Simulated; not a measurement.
# CoO: which magnetic order is lowest, part 2 of 2

A self-consistent run ends on one state, which hangs on the start. Several orders of CoO are therefore started and their energies compared.

Plane-wave spin-polarised DFT; first run at PBE with U = 3.5 eV on Co d; each input names its own settings.

So far, largest site moment (μB): step 2 (start 1: ferro +) 2.60; step 3 (start 2: antiferro q=(0,1/2,1/2) +−) 2.60; step 4 (run 3 (antiferro q=(0,0,1/2) +−)) 2.54.

In doubt: couplings from runs with rigid moments are approximate, which bears on exchange couplings and what follows from them.

## Step 5: Order 4, typed as ferro +

Level of this step: PBE with U = 3.5 eV on Co d; plane-wave spin-polarised DFT, collinear, default PAW files, self-consistent single point.

A self-consistent run from these starting moments shows which magnetic state they lead to.

The same order again, its shells started from the orbital state of the lowest run.

Contents of input.yaml:

```yaml
crystal:
  lattice:
    - [0.0, 2.1315, 2.1315]
    - [2.1315, 0.0, 2.1315]
    - [2.1315, 2.1315, 0.0]
  atoms:
    - { symbol: Co, position: [0.0, 0.0, 0.0], spin: 3.0 }
    - { symbol: O, position: [0.5, 0.5, 0.5] }
magnetization:
  spin_polarized: true
kpoints:
  mp_grid: { grid: [10, 10, 10] }
hamiltonian:
  xc: pbe
  hubbard:
    occupation_matrices:
      a0_more:
        matrix:
          - [0.9922, 0.0, 0.0, 0.0, -0.0002]
          - [0.0, 0.9974, 0.0003, 0.0003, -0.0003]
          - [0.0, 0.0003, 0.9974, -0.0003, -0.0003]
          - [0.0, 0.0003, -0.0003, 0.9922, 0.0]
          - [-0.0002, -0.0003, -0.0003, 0.0, 0.9972]
      a0_less:
        matrix:
          - [0.1788, -0.0669, -0.0669, 0.0, -0.1279]
          - [-0.0669, 0.6657, -0.2944, -0.1144, 0.3089]
          - [-0.0669, -0.2944, 0.6657, 0.1144, 0.3089]
          - [0.0, -0.1144, 0.1144, 0.1813, 0.0]
          - [-0.1279, 0.3089, 0.3089, 0.0, 0.6372]
    sites:
      - { site: 0, l: d, u_eff: 3.5, starting_ns: [{ spin: up, occupation_matrix: a0_more }, { spin: down, occupation_matrix: a0_less }] }
scf:
  occupations: { method: fermi_dirac, width: 0.05 }
  lower_state_search: "off"
checkpoint:
  write: ground.run
  compress: false
  write_wavefunctions: false
  write_every: 100000
```

Started as:

```bash
$ dft run input.yaml --threads 2 --pin off --max-ram 5120MiB --backend cpu --events-out ev --progress --plain --runs-dir out
```

Numbers of over 12 decimals in the logs are rounded to 6 here.

Output:

```text
[...]
Crystal: 2 atoms, lattice volume = 19.368 Å³
Basis set: ecut = 420 eV, 339 PW (Γ)
Bands: 17, of which v1, the nominal top of the filled ones, is band 12 counted from 1 (11 counted from 0)
Symmetry: 4 space group operations
k-points: 282 of 1000
[...]
Starting moments: Σ|m| = 3 μB on 1 of 2 sites
[...]
Free energy (F): -5691.366245 eV
[...]
Internal energy: -5691.366245 eV  (E = F + TS)
E sigma→0 (E₀):  -5691.366245 eV
Entropy (-TS):   -0.000000 eV (-0.000 meV/atom)
Fermi energy:    14.139191 eV
[...]
--- Specified on-site occupations, and those of the state reported ---
  electrons in the specified blocks: 7.3051 specified, 7.2776 found
[...]
Occupation matrices written to <dir>
[key lines of the parts left out:]
SCF converged after 15 iterations
Magnetization: 3.0000 μB (13.0000 up, 10.0000 down)
```

Elapsed: 4.7 s, on 2 threads of Intel Xeon 6975P-C (Granite Rapids), shared host; peak memory 0.47 GiB; 8.7 s of CPU time.

The run ends ferromagnetic, with moments up to 2.60 μB.

It ends on the same state as the earlier run of this order.

## Step 6: Order 5, typed as antiferro q=(0,1/2,1/2) +−

The same order again, its shells started from the orbital state of the lowest run.

Changes to input.yaml since step 5:

```diff
@@ -3,6 +3,8 @@
     - [0.0, 2.1315, 2.1315]
-    - [2.1315, 0.0, 2.1315]
-    - [2.1315, 2.1315, 0.0]
+    - [4.263, 0.0, 4.263]
+    - [4.263, 2.1315, 2.1315]
   atoms:
     - { symbol: Co, position: [0.0, 0.0, 0.0], spin: 3.0 }
+    - { symbol: Co, position: [0.0, 0.5, 0.0], spin: -3.0 }
+    - { symbol: O, position: [0.5, 0.0, 0.5] }
     - { symbol: O, position: [0.5, 0.5, 0.5] }
@@ -11,3 +13,3 @@
 kpoints:
-  mp_grid: { grid: [10, 10, 10] }
+  mp_grid: { grid: [10, 5, 10] }
 hamiltonian:
@@ -32,2 +34,3 @@
       - { site: 0, l: d, u_eff: 3.5, starting_ns: [{ spin: up, occupation_matrix: a0_more }, { spin: down, occupation_matrix: a0_less }] }
+      - { site: 1, l: d, u_eff: 3.5, starting_ns: [{ spin: up, occupation_matrix: a0_less }, { spin: down, occupation_matrix: a0_more }] }
 scf:
```

Output:

```text
[...]
Crystal: 4 atoms, lattice volume = 38.736 Å³
Basis set: ecut = 420 eV, 727 PW (Γ), FFT grids on a1, a2−a3, −a1+a3
Bands: 32, of which v1, the nominal top of the filled ones, is band 23 counted from 1 (22 counted from 0)
Symmetry: 2 space group operations
k-points: 252 of 500
[...]
Starting moments: Σ|m| = 6 μB on 2 of 4 sites
[...]
Free energy (F): -11382.701878 eV
[...]
Internal energy: -11382.701878 eV  (E = F + TS)
E sigma→0 (E₀):  -11382.701878 eV
Fermi energy:    14.323418 eV
[...]
--- Specified on-site occupations, and those of the state reported ---
  electrons in the specified blocks: 14.6102 specified, 14.5466 found
[...]
Occupation matrices written to <dir>
[key lines of the parts left out:]
SCF converged after 18 iterations
Magnetization: 0.0000 μB (23.0000 up, 23.0000 down)
```

Run time: 8.3 s. Hardware: 2 threads; peak memory 0.73 GiB; 16 s of CPU time.

The run ends antiferromagnetic, with moments up to 2.60 μB, 7.65 meV an atom above the first run in free energy.

It ends on the same state as the earlier run of this order.

## Step 7: Energies of the orders

Lowest of the starts tried; no proof of the ground state. Ranking, by row:

| typed order | final state | order kept | energy over the lowest (meV an atom) | energy (meV a magnetic atom) | largest moment (μB) | net moment (μB a cell) | atoms |
| --- | --- | --- | --- | --- | --- | --- | --- |
| antiferro q=(0,0,1/2) +- | antiferromagnetic | yes | 0 | 0 | 2.539 | 0 | 4 |
| ferro + | ferromagnetic | yes | 42.62 | 85.25 | 2.604 | 3 | 2 |
| antiferro q=(0,1/2,1/2) +- | antiferromagnetic | yes | 50.28 | 100.6 | 2.596 | 0 | 4 |

## Step 8: Check by the couplings

Couplings from a run on the lowest state (rigid moments), the nearest shells, then any above a tenth of the largest J:

| pair | distance (Å) | mean J (meV) | range within the shell (meV) |
| --- | --- | --- | --- |
| Co–Co | 3.01 | 0.208 | 1.3 |
| Co–Co | 4.26 | -7.79 | 0.12 |
| Co–Co | 5.22 | -0.0112 | 0.038 |
| Co–Co | 6.03 | -0.128 | 0.015 |
| Co–Co | 6.74 | -0.0452 | 0.041 |
| Co–Co | 7.38 | -0.00228 | 0 |
| Co–Co | 7.98 | -0.00157 | 0 |
| Co–Co | 8.53 | 0.0807 | 0 |

With E = −Σ J e·e over ordered pairs, summed pair by pair out to 9.04 Å, the orders cost (meV a magnetic atom):

| typed order | self-consistent | from the couplings |
| --- | --- | --- |
| antiferro q=(0,0,1/2) +- | 0.0 | 0.0 |
| ferro + | 85.2 | 90.5 |
| antiferro q=(0,1/2,1/2) +- | 100.6 | 92.0 |

## Step 9: Outcome

| Quantity | Value |
| --- | --- |
| lowest state found | antiferromagnetic (typed antiferro q=(0,0,1/2) +−) |
| largest site moment in that state | 2.54 μB |
| net moment a cell in that state | 0 μB |
| next state | ferromagnetic, 85.2 meV a magnetic atom higher |

**Reading.** Of the runs that finished, the antiferromagnetic state from the start «antiferro q=(0,0,1/2) +−» lies lowest, with moments up to 2.54 μB, 85 meV a magnetic atom below the next, a ferromagnetic state. The moments on Co change by no more than 3 % between the orders, so they keep their size. A coupling run on the lowest state with moments reads a negative rotation (-18 meV a cell at q = (-0.50, -0.50, 0.00) of its cell, a point of a coarse mesh), so another order, collinear or not, may lie lower; for orders in the ranking the self-consistent energies outweigh this reading. The couplings rank the orders as the self-consistent runs do; the largest miss is 8.59 meV, on an order at 101 meV.

**Limits.** Only 3 distinct end states were reached, which is no proof of the ground state: further patterns and wavevectors are not in the ranking. The cell is a database entry; whether it is the phase that this substance takes at low temperature was not checked, so the results belong to this structure alone. The program's own search for lower states was off in the run that this rests on.

[Logs and program files are shortened in this print: banners, set-up blocks, solver, clock and traceback lines can be left out without a mark of their own.]

[Logs are printed without paths, hosts, clocks, repeated set-up lines and the standing remarks that a program may print on its own settings, such as how far it seeks lower states.]

[Hosts, paths, dates, database ids (printed as entryN), source tags and the programs' standing remarks are cut or masked in the printed files.]

[Where a cell is said to come from a database of computed structures, the database is the Materials Project.]
